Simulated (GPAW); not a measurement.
Computed results, one entry a study.

```python
from gpaw.response.df import DielectricFunction

df = DielectricFunction('full.gpw', frequencies={'type': 'nonlinear', 'domega0': 0.03, 'omega2': 8},
                        ecut=50,
                        eta=0.15,
                        nbands=30,
                        txt='df.txt')
for direction in ['x', 'z']:
    df.get_dielectric_function(xc='RPA', direction=direction, filename=f'df_{direction}.csv')
# title: How NaCl absorbs and reflects light
# method: DFT, PBE, plane-wave PAW (GPAW data sets), scalar-relativistic, RPA, optical limit
# program: GPAW 26.7.0
# settings: response mesh 11×11×11, line width 0.15 eV, local field cutoff 50 eV, cutoff 500 eV, RPA kernel
# cost: 1 run, 8 s in all on 1 thread of Arm Neoverse V1, shared host (the runs of this entry)
# notes: The database entry behind the starting cell differs from later determinations by our own check (an axis about 0.4 % short against later determinations). Excitons and phonon-assisted transitions are missing; PBE gaps are as a rule too small, which pulls the onset down and ε∞ up. Distinct maxima of Im ε, read by a parabola through the highest points, lie at 6.91 eV (1.3), 8.46 eV (2.8), 8.84 eV (2.9) and 11.51 eV (2.4).
# electronic dielectric constant ε∞, mean over x, y and z (by symmetry where fewer were run) (RPA): 2.32
# main peak of Im epsilon, first axis: 8.84 eV
```

### Dielectric function and optical constants of NaCl

Symmetry: Fm-3m, No. 225, cubic system. Conventional cell: a = 5.620 Å, b = 5.620 Å, c = 5.620 Å, α = 90.00°, β = 90.00°, γ = 90.00°. Nearest to Cl lie 6 Na at 2.81 Å. Nearest to Na lie 6 Cl at 2.81 Å. Farther neighbours and most contacts between anions are not listed.

```xyz
2
Lattice="0.0000 2.8100 2.8100 2.8100 0.0000 2.8100 2.8100 2.8100 0.0000" Properties=species:S:1:pos:R:3 pbc="T T T"
Cl    2.8100    2.8100    2.8100
Na    0.0000    0.0000    0.0000
```

- method: DFT, PBE, plane-wave PAW (GPAW data sets), scalar-relativistic, RPA, optical limit (and 1 further level or step)
- program: GPAW 26.7.0
- settings of one run: response mesh 11×11×11, line width 0.15 eV, local field cutoff 50 eV, cutoff 500 eV, RPA kernel
- cost: 2 runs, 98 s in all on 1 thread of Arm Neoverse V1, shared host (the runs of this entry)
- notes: The database entry behind the starting cell differs from later determinations by our own check (an axis about 0.4 % short against later determinations). Excitons and phonon-assisted transitions are missing; PBE gaps are as a rule too small, which pulls the onset down and ε∞ up. Distinct maxima of Im ε, read by a parabola through the highest points, lie at 6.91 eV (1.3), 8.46 eV (2.8), 8.84 eV (3.0) and 11.51 eV (2.4).
- electronic dielectric constant ε∞, mean over x, y and z (by symmetry where fewer were run) (RPA): 2.33
- main peak of Im epsilon, first axis: 8.84 eV

At this level (PBE, RPA) NaCl has ε∞ = 2.33 and n = 1.53 at 1550 nm, and Im ε peaks at 8.8 eV. On the mesh the gap is 5.16 eV and the least direct gap 5.16 eV.

[Machine, clock and banner lines and Python warnings are left out of the logs.]

[Logs are printed without paths, hosts, clocks, repeated set-up lines and the standing remarks that a program may print on its own settings, such as how far it seeks lower states.]

[Hosts, paths, dates, database ids (printed as entryN), source tags and the programs' standing remarks are cut or masked in the printed files.]
